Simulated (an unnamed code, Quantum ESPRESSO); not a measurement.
# CaH2O2 (Portlandite): modes at Γ and the response to a field, part 2 of 4

Which modes does CaH2O2 (Portlandite) have at the zone centre?

Quantum ESPRESSO 7.5; DFT LDA, scalar-relativistic, plane waves, JTH PAW pseudopotentials.

So far. Step 2 (A probe with smearing): A gap of 3.9 eV opens on this mesh, so the crystal is taken as an insulator; the start stands at -2.8 GPa. Step 4 (Self-consistent run for the response): The cell stands at 0.095 GPa, close enough for phonons. The relaxed cell has a = 3.489, c = 4.596 Å (conventional setting).

## Step 5: Linear response at Γ

At q = 0 one unit cell holds all displacements; symmetry groups them into irreducible representations that are solved one by one. The response to a field gives ε∞ and the Born charges, which polar modes need.

Input file ph.in:

```
phonons
&INPUTPH
  prefix = 'x'
  outdir = './tmp'
  fildyn = 'g.dyn'
  tr2_ph = 1.0d-18
  epsil  = .true.
/
0.000000000 0.000000000 0.000000000
```

Launch:

```
$ OMP_NUM_THREADS=1 mpirun -n 4 ph.x -nk 4 -in ph.in > ph.out
```

The log of the run:

```text
[banners, grids, parts of the stress and lines that vanish by symmetry left out]
[banner, memory and clock lines left out]
Program PHONON v.7.5

     ./tmp/x.save/

     file Ca.upf: wavefunction(s)  4S 3P 0P 3D 0D renormalized
     file H.upf: wavefunction(s)  1S 0S 0P renormalized
     file O.upf: wavefunction(s)  0S 2P 0P renormalized

     IMPORTANT: XC functional enforced from input :
     Exchange-correlation= PW
                           (   1   4   0   0   0   0   0)
     Any further DFT definition will be discarded
     Please, verify this is what you really want

     G-vector sticks info

     Reading collected, re-writing distributed wavefunctions in ./tmp/

     Number and degeneracy of irreps per q-point
       N         xq(1)         xq(2)         xq(3)   N irreps
       1   0.000000000   0.000000000   0.000000000      10
        1   1   2   2   1   1   1   2   2   2

     Calculation of q =    0.0000000   0.0000000   0.0000000

     phonons

     bravais-lattice index     =            0
     lattice parameter (alat)  =       6.5925  a.u.
     unit-cell volume          =     326.8860 (a.u.)^3
     number of atoms/cell      =            5
     number of atomic types    =            3
     kinetic-energy cut-off    =      50.0000  Ry
     charge density cut-off    =     250.0000  Ry
     convergence threshold     =      1.0E-18
     beta                      =       0.7000
     number of iterations used =            4
     Exchange-correlation= PW
                           (   1   4   0   0   0   0   0)

     celldm(1)=    6.59248  celldm(2)=    0.00000  celldm(3)=    0.00000
     celldm(4)=    0.00000  celldm(5)=    0.00000  celldm(6)=    0.00000

     crystal axes: (cart. coord. in units of alat)
               a(1) = (  1.0000  0.0000  0.0000 )
               a(2) = ( -0.5000  0.8660  0.0000 )
               a(3) = (  0.0000  0.0000  1.3174 )

     reciprocal axes: (cart. coord. in units 2 pi/alat)
               b(1) = (  1.0000  0.5774 -0.0000 )
               b(2) = (  0.0000  1.1547  0.0000 )
               b(3) = (  0.0000 -0.0000  0.7591 )

     Atoms inside the unit cell:

     Cartesian axes

     site n.  atom      mass           positions (alat units)
        1  Ca     40.0780   tau(    1) = (    0.00000    0.00000    0.00000  )
        2  H       1.0080   tau(    2) = (   -0.00000    0.57735    0.71023  )
        3  H       1.0080   tau(    3) = (    0.50000    0.28868    0.60718  )
        4  O      15.9990   tau(    4) = (   -0.00000    0.57735    0.99111  )
        5  O      15.9990   tau(    5) = (    0.50000    0.28868    0.32630  )

     Computing dynamical matrix for
                    q = (   0.0000000   0.0000000   0.0000000 )

     13 Sym.Ops. (with q -> -q+G )

     G cutoff =  275.2184  (  21871 G-vectors)     FFT grid: ( 36, 36, 45)
     G cutoff =  220.1747  (  15669 G-vectors)  smooth grid: ( 30, 30, 40)
     number of k points=    24
                       cart. coord. in units 2pi/alat
        k(    1) = (   0.0000000   0.0000000   0.0000000), wk =   0.0138889
        k(    2) = (   0.0000000   0.0000000   0.1897667), wk =   0.0277778
        k(    3) = (   0.0000000   0.0000000  -0.3795335), wk =   0.0138889
        [... further k-points left out ...]

     PseudoPot. # 1 for Ca read from file:
     ./pseudo/Ca.upf
     Pseudo is Projector augmented-wave + core cor, Zval = 10.0
     Shape of augmentation charge: SINC**2

     PseudoPot. # 2 for H  read from file:
     ./pseudo/H.upf
     Pseudo is Projector augmented-wave + core cor, Zval =  1.0
     Shape of augmentation charge: SINC**2

     PseudoPot. # 3 for O  read from file:
     ./pseudo/O.upf
     Pseudo is Projector augmented-wave + core cor, Zval =  6.0
     Shape of augmentation charge: SINC**2

     Mode symmetry, D_3d (-3m)  point group:

     Electric field:
     Dielectric constant
     Born effective charges as d Force / d E

     Atomic displacements:
     There are   10 irreducible representations

     Representation     1      1 modes -  To be done

     Representation     2      1 modes -  To be done

     Representation     3      2 modes -  To be done

     Representation     4      2 modes -  To be done

[...]
Representation     9      2 modes -  To be done

     Representation    10      2 modes -  To be done

     Alpha used in Ewald sum =   2.4000

     Electric Fields Calculation

      thresh= 1.000E-02 alpha_mix =  0.700 |ddv_scf|^2 =  4.583E-08

      [... iterations left out ...]
      thresh= 1.064E-10 alpha_mix =  0.700 |ddv_scf|^2 =  6.588E-19

     End of electric fields calculation

          Dielectric constant in cartesian axis

          (       2.984319070       0.000000000       0.000000000 )
          (      -0.000000000       2.984319069      -0.000000000 )
          (       0.000000000       0.000000000       2.763435935 )

          Effective charges (d Force / dE) in cartesian axis without acoustic sum rule applied (asr)

           atom    1  Ca    Mean Z*:        2.31352
      Ex  (        2.41436       -0.00000        0.00000 )
      Ey  (        0.00000        2.41436       -0.00000 )
      Ez  (        0.00000        0.00000        2.11186 )
           atom    2  H     Mean Z*:        0.45628
      Ex  (        0.46953        0.00000        0.00000 )
      Ey  (        0.00000        0.46953        0.00000 )
      Ez  (        0.00000        0.00000        0.42978 )
           atom    3  H     Mean Z*:        0.45628
      Ex  (        0.46953        0.00000        0.00000 )
      Ey  (        0.00000        0.46953        0.00000 )
      Ez  (        0.00000        0.00000        0.42978 )
           atom    4  O     Mean Z*:       -1.61069
      Ex  (       -1.67433       -0.00000        0.00000 )
      Ey  (        0.00000       -1.67433        0.00000 )
      Ez  (        0.00000        0.00000       -1.48339 )
           atom    5  O     Mean Z*:       -1.61069
      Ex  (       -1.67433        0.00000        0.00000 )
      Ey  (        0.00000       -1.67433       -0.00000 )
      Ez  (        0.00000        0.00000       -1.48339 )

          Effective charges Sum: Mean:        0.00471
              0.00475        0.00000        0.00000
             -0.00000        0.00475        0.00000
              0.00000        0.00000        0.00464

          Effective charges (d Force / dE) in cartesian axis with asr applied:
           atom    1  Ca    Mean Z*:        2.31258
      E*x (        2.41341       -0.00000       -0.00000 )
      E*y (        0.00000        2.41341       -0.00000 )
      E*z (       -0.00000       -0.00000        2.11093 )
           atom    2  H     Mean Z*:        0.45534
      E*x (        0.46858        0.00000        0.00000 )
      E*y (        0.00000        0.46858        0.00000 )
      E*z (       -0.00000        0.00000        0.42886 )
           atom    3  H     Mean Z*:        0.45534
      E*x (        0.46858        0.00000       -0.00000 )
      E*y (        0.00000        0.46858        0.00000 )
      E*z (       -0.00000        0.00000        0.42886 )
           atom    4  O     Mean Z*:       -1.61163
      E*x (       -1.67528       -0.00000       -0.00000 )
      E*y (        0.00000       -1.67528        0.00000 )
      E*z (        0.00000       -0.00000       -1.48432 )
           atom    5  O     Mean Z*:       -1.61163
[...]
Representation #   1 mode #   1

     Self-consistent Calculation

      thresh= 1.000E-02 alpha_mix =  0.700 |ddv_scf|^2 =  1.849E-07

      [... iterations left out ...]
      thresh= 5.671E-10 alpha_mix =  0.700 |ddv_scf|^2 =  2.824E-19

     End of self-consistent calculation

     Convergence has been achieved

     Representation #   2 mode #   2

     Self-consistent Calculation

[...]
[... iterations left out ...]
[...]
End of self-consistent calculation

     Convergence has been achieved

     Representation #   3 modes #   3   4

     Self-consistent Calculation

[...]
[... iterations left out ...]
[...]
End of self-consistent calculation

     Convergence has been achieved

     Representation #   4 modes #   5   6

     Self-consistent Calculation

[...]
End of self-consistent calculation

     Convergence has been achieved

     Representation #   5 mode #   7

[...]
Convergence has been achieved

     Representation #   6 mode #   8

[...]
Convergence has been achieved

     Representation #   7 mode #   9

[...]
Convergence has been achieved

     Representation #   8 modes #  10  11

[...]
Convergence has been achieved

     Representation #   9 modes #  12  13

     Self-consistent Calculation

[...]
[... iterations left out ...]
[...]
End of self-consistent calculation

     Convergence has been achieved

     Representation #  10 modes #  14  15

     Self-consistent Calculation

      thresh= 1.000E-02 alpha_mix =  0.700 |ddv_scf|^2 =  2.330E-06

      [... iterations left out ...]
      thresh= 4.170E-10 alpha_mix =  0.700 |ddv_scf|^2 =  5.243E-20

     End of self-consistent calculation

     Convergence has been achieved

     Number of q in the star =    1
     List of q in the star:
          1   0.000000000   0.000000000   0.000000000

          Dielectric constant in cartesian axis

          (       2.984319070       0.000000000       0.000000000 )
          (      -0.000000000       2.984319069      -0.000000000 )
          (       0.000000000       0.000000000       2.763435935 )

          Effective charges (d Force / dE) in cartesian axis without acoustic sum rule applied (asr)

           atom    1  Ca    Mean Z*:        2.31352
      Ex  (        2.41436       -0.00000        0.00000 )
      Ey  (        0.00000        2.41436       -0.00000 )
      Ez  (        0.00000        0.00000        2.11186 )
           atom    2  H     Mean Z*:        0.45628
      Ex  (        0.46953        0.00000        0.00000 )
      Ey  (        0.00000        0.46953        0.00000 )
      Ez  (        0.00000        0.00000        0.42978 )
           atom    3  H     Mean Z*:        0.45628
      Ex  (        0.46953        0.00000        0.00000 )
      Ey  (        0.00000        0.46953        0.00000 )
      Ez  (        0.00000        0.00000        0.42978 )
           atom    4  O     Mean Z*:       -1.61069
      Ex  (       -1.67433       -0.00000        0.00000 )
      Ey  (        0.00000       -1.67433        0.00000 )
      Ez  (        0.00000        0.00000       -1.48339 )
           atom    5  O     Mean Z*:       -1.61069
      Ex  (       -1.67433        0.00000        0.00000 )
      Ey  (        0.00000       -1.67433       -0.00000 )
      Ez  (        0.00000        0.00000       -1.48339 )

          Effective charges Sum: Mean:        0.00471
              0.00475        0.00000        0.00000
             -0.00000        0.00475        0.00000
              0.00000        0.00000        0.00464

          Effective charges (d Force / dE) in cartesian axis with asr applied:
           atom    1  Ca    Mean Z*:        2.31258
[...]
atom    2  H     Mean Z*:        0.45534
[...]
atom    3  H     Mean Z*:        0.45534
[...]
atom    4  O     Mean Z*:       -1.61163
      E*x (       -1.67528       -0.00000       -0.00000 )
      E*y (        0.00000       -1.67528        0.00000 )
      E*z (        0.00000       -0.00000       -1.48432 )
           atom    5  O     Mean Z*:       -1.61163
      E*x (       -1.67528        0.00000       -0.00000 )
      E*y (        0.00000       -1.67528       -0.00000 )
      E*z (        0.00000       -0.00000       -1.48432 )

     Diagonalizing the dynamical matrix

     q = (    0.000000000   0.000000000   0.000000000 )

 **************************************************************************
     freq (    1) =      -0.016162 [THz] =      -0.539092 [cm-1]
     freq (    2) =       0.023636 [THz] =       0.788420 [cm-1]
     freq (    3) =       0.023636 [THz] =       0.788420 [cm-1]
     freq (    4) =       6.232769 [THz] =     207.902800 [cm-1]
     freq (    5) =       6.232769 [THz] =     207.902800 [cm-1]
     freq (    6) =       8.003055 [THz] =     266.953174 [cm-1]
     freq (    7) =       8.003055 [THz] =     266.953174 [cm-1]
     freq (    8) =       9.666337 [THz] =     322.434302 [cm-1]
     freq (    9) =       9.666337 [THz] =     322.434302 [cm-1]
     freq (   10) =      10.757881 [THz] =     358.844300 [cm-1]
     freq (   11) =      11.873451 [THz] =     396.055709 [cm-1]
     freq (   12) =      22.472949 [THz] =     749.616889 [cm-1]
     freq (   13) =      22.472949 [THz] =     749.616889 [cm-1]
     freq (   14) =     107.577984 [THz] =    3588.415275 [cm-1]
     freq (   15) =     108.660091 [THz] =    3624.510497 [cm-1]
 **************************************************************************

     Mode symmetry, D_3d (-3m)  point group:

     freq (   1-   1) =         -0.5  [cm-1]   --> A_2u L_2'       I
     freq (   2-   3) =          0.8  [cm-1]   --> E_u  L_3'       I
     freq (   4-   5) =        207.9  [cm-1]   --> E_u  L_3'       I
     freq (   6-   7) =        267.0  [cm-1]   --> E_g  L_3        R
     freq (   8-   9) =        322.4  [cm-1]   --> E_u  L_3'       I
     freq (  10-  10) =        358.8  [cm-1]   --> A_2u L_2'       I
     freq (  11-  11) =        396.1  [cm-1]   --> A_1g L_1        R
     freq (  12-  13) =        749.6  [cm-1]   --> E_g  L_3        R
     freq (  14-  14) =       3588.4  [cm-1]   --> A_1g L_1        R
     freq (  15-  15) =       3624.5  [cm-1]   --> A_2u L_2'       I
```

Hardware: 4 MPI ranks of Arm Neoverse V1, shared host.

Read from the output:

* miss of the charge sum rule: 0.004760 e
* largest acoustic frequency at the zone centre before the sum rule: 0.79 cm⁻¹
* highest optical zone-centre mode (no LO-TO term): 3625 cm⁻¹
* lowest optical zone-centre mode: 207.9 cm⁻¹
* mean high-frequency dielectric constant: 2.911
* largest Born charge in size (third of the trace): 2.314 e

Born charge (rows field, columns displacement), before the sum rule (e), principal values of the symmetric part by kind of site:

```
atom  atoms with these values    low  middle   high   mean
 Ca1                        1   2.11    2.41   2.41   2.31
  H2                        2   0.43    0.47   0.47   0.46
  O4                        2  -1.67   -1.67  -1.48  -1.61
```

In full for O4:

```
-1.67  0.00  0.00
 0.00 -1.67  0.00
 0.00  0.00 -1.48
```

High-frequency dielectric tensor:

```
2.98 0.00 0.00
0.00 2.98 0.00
0.00 0.00 2.76
```

The acoustic modes at Γ come out as far as 0.8 cm⁻¹ from zero, where they should vanish, a small numerical error; the Born charges miss their sum rule by 0.0048 e, which is good.

## Step 6: Zone-centre analysis

A rigid shift of the crystal must cost nothing, but grids and finite bases break this; the acoustic sum rule is imposed before the matrix is diagonalised again. With Born charges the intensities follow, and the static dielectric tensor.

Input file dynmat.in:

```
&INPUT
  fildyn = 'g.dyn'
  asr    = 'simple'
  fileig = 'dynmat.eig'
  lperm  = .true.
/
```

Launch:

```
$ dynmat.x -in dynmat.in > dynmat.out
```

The log of the run:

```text
[banner, memory and clock lines left out]
Program DYNMAT v.7.5

     Reading Dynamical Matrix from file g.dyn
     ...Force constants read
     ...epsilon and Z* read
     A direction for q was not specified:TO-LO splitting will be absent

     Polarizability (A^3 units)
     multiply by 0.610912 for Clausius-Mossotti correction
         7.648942   -0.000000    0.000000
         0.000000    7.648942    0.000000
         0.000000   -0.000000    6.797505

     IR activities are in (D/A)^2/amu units

# mode   [cm-1]    [THz]      IR
    1     -0.00   -0.0000    0.0000
    2      0.00    0.0000    0.0000
    3      0.00    0.0000    0.0000
    4    207.84    6.2309   20.1317
    5    207.84    6.2309   20.1317
    6    266.96    8.0031    0.0000
    7    266.96    8.0031    0.0000
    8    322.42    9.6659    1.3665
    9    322.42    9.6659    1.3665
   10    358.84   10.7579    5.7510
   11    396.06   11.8735    0.0000
   12    749.59   22.4722    0.0000
   13    749.59   22.4722    0.0000
   14   3588.41  107.5779    0.0000
   15   3624.51  108.6600   11.5874

Electronic dielectric permittivity tensor (relative, adimensional)
         2.984319   -0.000000    0.000000
         0.000000    2.984319    0.000000
         0.000000   -0.000000    2.763436

 ... with zone-center polar mode contributions
        24.082884    0.000000   -0.000000
         0.000000   24.082884    0.000000
        -0.000000    0.000000    4.768720

[end of the log left out, with the tail of the file of modes that dynmat.x writes under the same name]
```

This step gave:

* lowest optical zone-centre mode: 207.8 cm⁻¹
* mean static dielectric constant: 17.64

Unit eigenvectors of the mass-weighted matrix after the sum rule; no LO-TO term. Modes at Γ, with each element's share of the kinetic energy:

```
mode  frequency (cm⁻¹)  symmetry  Ca %  H %  O %
   1               0.0  acoustic    54    3   43
   2               0.0  acoustic    54    3   43
   3               0.0  acoustic    54    3   43
   4             207.8        Eu     6   71   23
   5             207.8        Eu     6   71   23
   6             267.0        Eg     0    1   99
   7             267.0        Eg     0    1   99
   8             322.4        Eu    40   27   33
   9             322.4        Eu    40   27   33
  10             358.8       A2u    46    3   51
  11             396.1       A1g     0    6   94
  12             749.6        Eg     0   99    1
  13             749.6        Eg     0   99    1
  14            3588.4       A1g     0   94    6
  15            3624.5       A2u     0   94    6
```

Displacements in mode 5 (207.8 cm⁻¹), the largest set to 1:
```
Ca1 -0.01  0.06  0.00
H2  -0.20  1.00  0.00
H3  -0.20  1.00  0.00
O4   0.03 -0.14  0.00
O5   0.03 -0.14  0.00
```

Displacements in mode 9 (322.4 cm⁻¹), the largest set to 1:
```
Ca1 -0.01  0.28  0.00
H2   0.05 -1.00  0.00
H3   0.05 -1.00  0.00
O4   0.01 -0.28  0.00
O5   0.01 -0.28  0.00
```

Degenerate modes summed, no LO-TO term. Lines of the infrared spectrum (strongest = 100):

```
position (cm⁻¹)  lines merged  label  IR intensity, relative
            208             2     Eu                     100
            267             2     Eg                     0.0
            322             2     Eu                     6.8
            359             1    A2u                      14
            396             1    A1g                     0.0
            750             2     Eg                     0.0
           3588             1    A1g                     0.0
           3625             1    A2u                      29
```

Static dielectric tensor (ions relaxed, fixed cell):

```
24.08  0.00  0.00
 0.00 24.08  0.00
 0.00  0.00  4.77
```

The rule moves no optical mode by more than 0.1 cm⁻¹.

## Step 7: Sum rules set otherwise (asr no)

Without the rule the raw error of the acoustic modes shows.

Input file dynmat.in:

```
&INPUT
  fildyn = 'g.dyn'
  asr    = 'no'
  fileig = 'dynmat.eig'
  lperm  = .true.
/
```

Launch:

```
$ dynmat.x -in dynmat.in > dynmat.out
```

The log of the run:

```text
[banner, memory and clock lines left out]
Program DYNMAT v.7.5

     Reading Dynamical Matrix from file g.dyn
     ...Force constants read
     ...epsilon and Z* read
     A direction for q was not specified:TO-LO splitting will be absent

     Polarizability (A^3 units)
     multiply by 0.610912 for Clausius-Mossotti correction
         7.648942   -0.000000    0.000000
         0.000000    7.648942    0.000000
         0.000000   -0.000000    6.797505

     IR activities are in (D/A)^2/amu units

# mode   [cm-1]    [THz]      IR
    1     -0.54   -0.0162    0.0000
    2      0.79    0.0236    0.0000
    3      0.79    0.0236    0.0000
    4    207.90    6.2328   20.1777
    5    207.90    6.2328   20.1777
    6    266.95    8.0031    0.0000
    7    266.95    8.0031    0.0000
    8    322.43    9.6663    1.3548
    9    322.43    9.6663    1.3548
   10    358.84   10.7579    5.7428
   11    396.06   11.8735    0.0000
   12    749.62   22.4730    0.0000
   13    749.62   22.4730    0.0000
   14   3588.42  107.5780    0.0000
   15   3624.51  108.6601   11.6264

Electronic dielectric permittivity tensor (relative, adimensional)
         2.984319   -0.000000    0.000000
         0.000000    2.984319    0.000000
         0.000000   -0.000000    2.763436

 ... with zone-center polar mode contributions
        24.112486   -0.000000   -0.000000
        -0.000000   24.112486    0.000000
        -0.000000    0.000000    4.766047

[end of the log left out, with the tail of the file of modes that dynmat.x writes under the same name]
```

Read from the output:

```yaml
lowest_optical_zone_centre_mode: 207.9 cm⁻¹
mean_static_dielectric_constant: 17.66
```

Zone-centre frequencies as printed; negative means imaginary. Modes:

```
mode  frequency (cm⁻¹)
   1             -0.54
   2              0.79
   3              0.79
   4             207.9
   5             207.9
   6             266.9
   7             266.9
   8             322.4
   9             322.4
  10             358.8
  11             396.1
  12             749.6
  13             749.6
  14              3588
  15              3625
```

Against the first rule no mode moves by more than 0.8 cm⁻¹.

(Continued in part 3 of 4.)

[Host names and launcher messages were left out of these logs when they were recorded.]

[Logs are printed without paths, hosts, clocks, repeated set-up lines and the standing remarks that a program may print on its own settings, such as how far it seeks lower states.]

[Hosts, paths, dates, database ids (printed as entryN), source tags and the programs' standing remarks are cut or masked in the printed files.]
